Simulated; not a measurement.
# NbPO5 (P4/nmm): the host for defect calculations

Aim: the runs on the perfect crystal NbPO5 (P4/nmm) that a defect calculation needs first.

Calculated with an electronic-structure code; plane-wave PAW DFT, PBEsol; single point of the host's primitive cell on a dense mesh, in the first sound run; inputs show where later runs differ.

**1. Starting point**

Symmetry: P4/nmm, No. 129, tetragonal system. Conventional cell: a = 6.448 Å, b = 6.448 Å, c = 4.073 Å, α = 90.00°, β = 90.00°, γ = 90.00°. Nb has 5 O at 1.77 to 1.98 Å nearest. P has 4 O at 1.54 Å nearest. Nearest to O lie 1 P at 1.54 Å and 1 Nb at 1.98 Å. O has 1 Nb at 1.77 Å nearest. Farther neighbours and most contacts between anions are not listed.

**2. Primitive cell on a dense mesh**

A dense mesh gives the host's converged energy, against which the supercell's sampling is tested.

dense/input.yaml reads:

```yaml
crystal:
  lattice:
    - [6.448344443, 0.0, 0.0]
    - [0.0, 6.448344443, 0.0]
    - [0.0, 0.0, 4.0730391254]
  atoms:
    - { symbol: Nb, position: [0.5, 0.0, 0.2214138807] }
    - { symbol: Nb, position: [0.0, 0.5, 0.7785861193] }
    - { symbol: P, position: [0.0, 0.0, 0.5] }
    - { symbol: P, position: [0.5, 0.5, 0.5] }
    - { symbol: O, position: [0.0, 0.8049163147, 0.7163046423] }
    - { symbol: O, position: [0.0, 0.1950836853, 0.7163046423] }
    - { symbol: O, position: [0.0, 0.5, 0.2128988282] }
    - { symbol: O, position: [0.5, 0.0, 0.7871011718] }
    - { symbol: O, position: [0.6950836853, 0.5, 0.7163046423] }
    - { symbol: O, position: [0.3049163147, 0.5, 0.7163046423] }
    - { symbol: O, position: [0.1950836853, 0.0, 0.2836953577] }
    - { symbol: O, position: [0.5, 0.3049163147, 0.2836953577] }
    - { symbol: O, position: [0.5, 0.6950836853, 0.2836953577] }
    - { symbol: O, position: [0.8049163147, 0.0, 0.2836953577] }
basis:
  ecutwfc: 340
  xc_grid: 2
hamiltonian:
  xc: pbesol
kpoints:
  mp_grid: { grid: [5, 5, 7] }
scf:
  occupations: { method: fermi_dirac, width: 0.01 }
  max_iter: 80
```

Command:

```bash
$ dft run input.yaml --threads 4 --pin off --max-ram 7536MiB --backend cpu --events-out ev --progress --plain --runs-dir out
```

Numbers of over 12 decimals in the logs are rounded to 6 here.

Log:

```text
Warning: basis.ecutwfc = 340 eV is below the records' recommended 420 eV, and the density's cutoff is lower with it unless basis.ecutrho_ratio is high enough to keep the records' density cutoff: compare with a run at a higher cutoff
Engine: dft, aarch64-unknown-linux-gnu
Pseudopotentials: kind: paw
Pseudopotential: Nb, paw, valence charge 13, recommended cutoff 420 eV (normal), Nb.paw
Pseudopotential: P, paw, valence charge 5, recommended cutoff 420 eV (normal), P.paw
Pseudopotential: O, paw, valence charge 6, recommended cutoff 420 eV (normal), O.paw
Functional definition: PBEsol
  exchange = pbesol_x
  correlation = pbesol_c
Crystal: 14 atoms, lattice volume = 169.362 Å³
Basis set: ecut = 340 eV, 2409 PW (Γ), exchange–correlation on 80×80×50 points (8 copies of the dense FFT grid, shifted against one another)
Bands: 62, of which v1, the nominal top of the filled ones, is band 48 counted from 1 (47 counted from 0)
Symmetry: 16 space group operations
Space group: P4/nmm (ITA 129), of the structure as read, at distance tolerance 5.5e-5 Å
k-points: 24 of 175
Non-local potential: Nb, projectors of the file, l = 0: 3, l = 1: 2, l = 2: 2, l = 3: 1
Non-local potential: P, projectors of the file, l = 0: 2, l = 1: 2, l = 2: 2
Non-local potential: O, projectors of the file, l = 0: 2, l = 1: 2, l = 2: 1
PAW form: soft (Blöchl's): semilocal exchange-correlation on the pseudo side does not see the compensation charge
PAW frozen core: Nb, regenerated for the run's functional, and the local potential with it (the file was generated under x = pbe(κ = 0.804, μ = 0.219515), c = pbe(β = 0.066725))
PAW frozen core: P, regenerated for the run's functional, and the local potential with it (the file was generated under x = pbe(κ = 0.804, μ = 0.219515), c = pbe(β = 0.066725))
PAW frozen core: O, regenerated for the run's functional, and the local potential with it (the file was generated under x = pbe(κ = 0.804, μ = 0.219515), c = pbe(β = 0.066725))
PAW one-centre angular grid: Nb, 590 points (default); XC on 64 Gauss nodes
PAW one-centre angular grid: P, 110 points (default); XC on 64 Gauss nodes
PAW one-centre angular grid: O, 110 points (default); XC on 64 Gauss nodes
Initial density: superposition of atomic densities (neutral atoms: chi_scale 0, normalization atom), corrected by the library's trained network
Initial wavefunctions: pseudopotential atomic-orbital guess
Functional: x = pbesol(κ = 0.804, μ = 0.123457), c = pbesol(β = 0.046)
SCF iter   1: F=—  HF=-16088.166520 eV  |F-HF|=—  |Δ(HF+E_count)|=         —  Δρ=2.03e-2  dr2=4.62e-1  ethr=1.77e-3  ⟨swp⟩=7.4  Hψ=7182  notcnv=0  defer=42
preconditioner: auto → Resta (q_TF=auto, 2.482 Å⁻¹)  ε∞=4.6  [insulator: Δε(μ)=3.095 eV  Ē_g=13.479 eV  σ=0.010 eV  W_gap=1.00  n_scr=38 (ndim 8)  ℏωp=25.5 eV  f_vac=0.076  D(μ)=0.00/eV (n_scr^D=0)  ε∞_Penn≈4.6]
SCF iter   2: F=—  HF=-16088.068881 eV  |F-HF|=—  |Δ(HF+E_count)|=   9.76e-2  Δρ=6.38e-3  dr2=6.93e-2  ethr=4.82e-4  ⟨swp⟩=2.8  Hψ=2683  notcnv=0  defer=183
SCF iter   3: F=—  HF=-16088.059517 eV  |F-HF|=—  |Δ(HF+E_count)|=   9.36e-3  Δρ=2.54e-3  dr2=4.16e-3  ethr=7.22e-5  ⟨swp⟩=3.0  Hψ=2426  notcnv=0  defer=63
automatic band count: iteration 3 solves 57 bands in place of 62: the levels show a gap, and the empty bands left out lie too high to hold charge; the band table lists the bands solved (type scf.n_extra_bands for more)
SCF iter   4: F=—  HF=-16088.060860 eV  |F-HF|=—  |Δ(HF+E_count)|=   1.34e-3  Δρ=1.07e-3  dr2=8.40e-4  ethr=4.33e-6  ⟨swp⟩=2.8  Hψ=2715  notcnv=0  defer=63
SCF iter   5: F=—  HF=-16088.061330 eV  |F-HF|=—  |Δ(HF+E_count)|=   4.70e-4  Δρ=3.21e-4  dr2=8.66e-5  ethr=8.75e-7  ⟨swp⟩=2.8  Hψ=2623  notcnv=0  defer=63
SCF iter   6: F=—  HF=-16088.062264 eV  |F-HF|=—  |Δ(HF+E_count)|=   9.34e-4  Δρ=4.73e-5  dr2=4.61e-6  ethr=9.02e-8  ⟨swp⟩=2.7  Hψ=2735  notcnv=0  defer=63
SCF iter   7: F=—  HF=-16088.062268 eV  |F-HF|=—  |Δ(HF+E_count)|=   4.06e-6  Δρ=1.45e-5  dr2=3.62e-7  ethr=4.80e-9  ⟨swp⟩=2.2  Hψ=2306  notcnv=0  defer=63
SCF iter   8: F=-16088.062268 eV  HF=-16088.062268 eV  |F-HF|=1.68e-8  |Δ(HF+E_count)|=   2.25e-7  Δρ=2.85e-6  dr2=1.88e-8  ethr=1.76e-10  ⟨swp⟩=3.0  Hψ=2965  notcnv=0
SCF 1 converged in 8 iterations: F = -16088.062268 eV  dr2 = 1.88e-8
  greatest PAW one-centre occupation: 0.998 electrons in one spin orbital (limit 2), on the Nb atom at site 1 (counted from 0), in its partial waves of l = 0
SCF converged after 8 iterations
Free energy (F): -16088.062268 eV
Harris-Foulkes:  -16088.062268 eV  (|F-HF|=1.68e-8)
Internal energy: -16088.062268 eV  (E = F + TS)
E sigma→0 (E₀):  -16088.062268 eV
Fermi energy:    7.240427 eV
--- Per-component energies (eV) ---
  E_band       = -607.996608
  E_kinetic    = 2716.366435
  E_local      = -6443.919060  (includes V_loc(G=0)·N_el)
  E_nonlocal   = 766.115018
  E_hartree    = 2213.556617
  E_xc         = -1203.741036
  E_vxc        = -1486.329192  (∫ρ·V_xc dr)
  E_paw        = -8664.598565  (= ΣΔE_a)
  E_vpaw       = -587.388506  (= ΣTr[D̂ρ^β])
  E_aug_tail   = 0.038736  (compensation charges beyond the density's cutoff)
  E_ewald      = -5472.702902
  E_core_change = 0.822489  (= ΣΔE_core)
  E_smearing   = -0.000000  (= −TS)
  E_closure    = 0.000000  (closes the sum)
  Σ components = -16088.062268   (vs F -16088.062268, Δ=0.00e0)
```

Elapsed: 2.3 s, on 4 threads of Arm Neoverse V2, shared host; peak memory 0.56 GiB.

**3. Self-consistent run**

This step: plane-wave PAW DFT, PBEsol; single point of the defect-free supercell, a test of its k-points.

System of this step: NbPO5 (P4/nmm). The cell holds 56 atoms: 8 Nb, 8 P and 40 O. Its edges and angles: a = 9.119 Å, b = 9.119 Å, c = 8.146 Å, α = 90.0°, β = 90.0°, γ = 90.0°.

pristine.sampling/input.yaml reads:

```yaml
crystal:
  lattice:
    - [6.448344443, 6.448344443, 0.0]
    - [-6.448344443, 6.448344443, 0.0]
    - [0.0, 0.0, 8.1460782508]
  atoms:
    - { symbol: Nb, position: [0.25, 0.75, 0.1107069404] }
    - { symbol: Nb, position: [0.75, 0.25, 0.1107069404] }
    - { symbol: Nb, position: [0.25, 0.25, 0.3892930596] }
    - { symbol: Nb, position: [0.75, 0.75, 0.3892930596] }
    - { symbol: P, position: [0.0, 0.0, 0.25] }
    - { symbol: P, position: [0.5, 0.5, 0.25] }
    - { symbol: P, position: [0.0, 0.5, 0.25] }
    - { symbol: P, position: [0.5, 0.0, 0.25] }
    - { symbol: O, position: [0.4024581573, 0.4024581573, 0.3581523212] }
    - { symbol: O, position: [0.9024581573, 0.9024581573, 0.3581523212] }
    - { symbol: O, position: [0.0975418427, 0.0975418427, 0.3581523212] }
    - { symbol: O, position: [0.5975418427, 0.5975418427, 0.3581523212] }
    - { symbol: O, position: [0.25, 0.25, 0.1064494141] }
    - { symbol: O, position: [0.75, 0.75, 0.1064494141] }
    - { symbol: O, position: [0.25, 0.75, 0.3935505859] }
    - { symbol: O, position: [0.75, 0.25, 0.3935505859] }
    - { symbol: O, position: [0.0975418427, 0.4024581573, 0.3581523212] }
    - { symbol: O, position: [0.5975418427, 0.9024581573, 0.3581523212] }
    - { symbol: O, position: [0.4024581573, 0.0975418427, 0.3581523212] }
    - { symbol: O, position: [0.9024581573, 0.5975418427, 0.3581523212] }
    - { symbol: O, position: [0.0975418427, 0.9024581573, 0.1418476788] }
    - { symbol: O, position: [0.5975418427, 0.4024581573, 0.1418476788] }
    - { symbol: O, position: [0.4024581573, 0.9024581573, 0.1418476788] }
    - { symbol: O, position: [0.9024581573, 0.4024581573, 0.1418476788] }
    - { symbol: O, position: [0.0975418427, 0.5975418427, 0.1418476788] }
    - { symbol: O, position: [0.5975418427, 0.0975418427, 0.1418476788] }
    - { symbol: O, position: [0.4024581573, 0.5975418427, 0.1418476788] }
    - { symbol: O, position: [0.9024581573, 0.0975418427, 0.1418476788] }
    - { symbol: Nb, position: [0.25, 0.75, 0.6107069404] }
    - { symbol: Nb, position: [0.75, 0.25, 0.6107069404] }
    - { symbol: Nb, position: [0.25, 0.25, 0.8892930596] }
    - { symbol: Nb, position: [0.75, 0.75, 0.8892930596] }
    - { symbol: P, position: [0.0, 0.0, 0.75] }
    - { symbol: P, position: [0.5, 0.5, 0.75] }
    - { symbol: P, position: [0.0, 0.5, 0.75] }
    - { symbol: P, position: [0.5, 0.0, 0.75] }
    - { symbol: O, position: [0.4024581573, 0.4024581573, 0.8581523212] }
    - { symbol: O, position: [0.9024581573, 0.9024581573, 0.8581523212] }
    - { symbol: O, position: [0.0975418427, 0.0975418427, 0.8581523212] }
    - { symbol: O, position: [0.5975418427, 0.5975418427, 0.8581523212] }
    - { symbol: O, position: [0.25, 0.25, 0.6064494141] }
    - { symbol: O, position: [0.75, 0.75, 0.6064494141] }
    - { symbol: O, position: [0.25, 0.75, 0.8935505859] }
    - { symbol: O, position: [0.75, 0.25, 0.8935505859] }
    - { symbol: O, position: [0.0975418427, 0.4024581573, 0.8581523212] }
    - { symbol: O, position: [0.5975418427, 0.9024581573, 0.8581523212] }
    - { symbol: O, position: [0.4024581573, 0.0975418427, 0.8581523212] }
    - { symbol: O, position: [0.9024581573, 0.5975418427, 0.8581523212] }
    - { symbol: O, position: [0.0975418427, 0.9024581573, 0.6418476788] }
    - { symbol: O, position: [0.5975418427, 0.4024581573, 0.6418476788] }
    - { symbol: O, position: [0.4024581573, 0.9024581573, 0.6418476788] }
    - { symbol: O, position: [0.9024581573, 0.4024581573, 0.6418476788] }
    - { symbol: O, position: [0.0975418427, 0.5975418427, 0.6418476788] }
    - { symbol: O, position: [0.5975418427, 0.0975418427, 0.6418476788] }
    - { symbol: O, position: [0.4024581573, 0.5975418427, 0.6418476788] }
    - { symbol: O, position: [0.9024581573, 0.0975418427, 0.6418476788] }
basis:
  ecutwfc: 340
  xc_grid: 2
hamiltonian:
  xc: pbesol
kpoints:
  mp_grid: { grid: [1, 1, 1] }
scf:
  occupations: { method: fermi_dirac, width: 0.01 }
  max_iter: 80
```

Log:

```text
[...]
Crystal: 56 atoms, lattice volume = 677.447 Å³
Basis set: ecut = 340 eV, 9617 PW (Γ), exchange–correlation on 120×120×100 points (8 copies of the dense FFT grid, shifted against one another)
Bands: 248, of which v1, the nominal top of the filled ones, is band 192 counted from 1 (191 counted from 0)
Symmetry: 64 space group operations
[...]
k-points: 1
[...]
SCF iter   1: F=—  HF=-64350.410271 eV  |F-HF|=—  |Δ(HF+E_count)|=         —  Δρ=1.87e-2  dr2=1.38e0  ethr=1.77e-3  ⟨swp⟩=6.0  Hψ=1134  notcnv=0  defer=18
[...]
SCF iter   8: F=-64350.080664 eV  HF=-64350.080664 eV  |F-HF|=8.89e-8  |Δ(HF+E_count)|=   1.04e-6  Δρ=3.07e-6  dr2=7.43e-8  ethr=1.76e-10  ⟨swp⟩=3.0  Hψ=505  notcnv=0
SCF 1 converged in 8 iterations: F = -64350.080664 eV  dr2 = 7.43e-8
[...]
SCF converged after 8 iterations
Free energy (F): -64350.080664 eV
[...]
Internal energy: -64350.080664 eV  (E = F + TS)
E sigma→0 (E₀):  -64350.080664 eV
Fermi energy:    7.218706 eV
[...]
```

Elapsed: 2.1 s, on 4 threads; peak memory 0.69 GiB.

This step gave:

- energy over dense mesh: 0.03872 eV/atom

(Continued in part 2 of 3.)

[Logs are printed without paths, hosts, clocks, repeated set-up lines and the standing remarks that a program may print on its own settings, such as how far it seeks lower states.]

[Hosts, paths, dates, database ids (printed as entryN), source tags and the programs' standing remarks are cut or masked in the printed files.]

[Runs of the host that timed out are not shown.]

[For some hosts the program warned that the k-mesh of the response run may be too coarse for force constants and the static dielectric constant; such warnings are not always shown.]
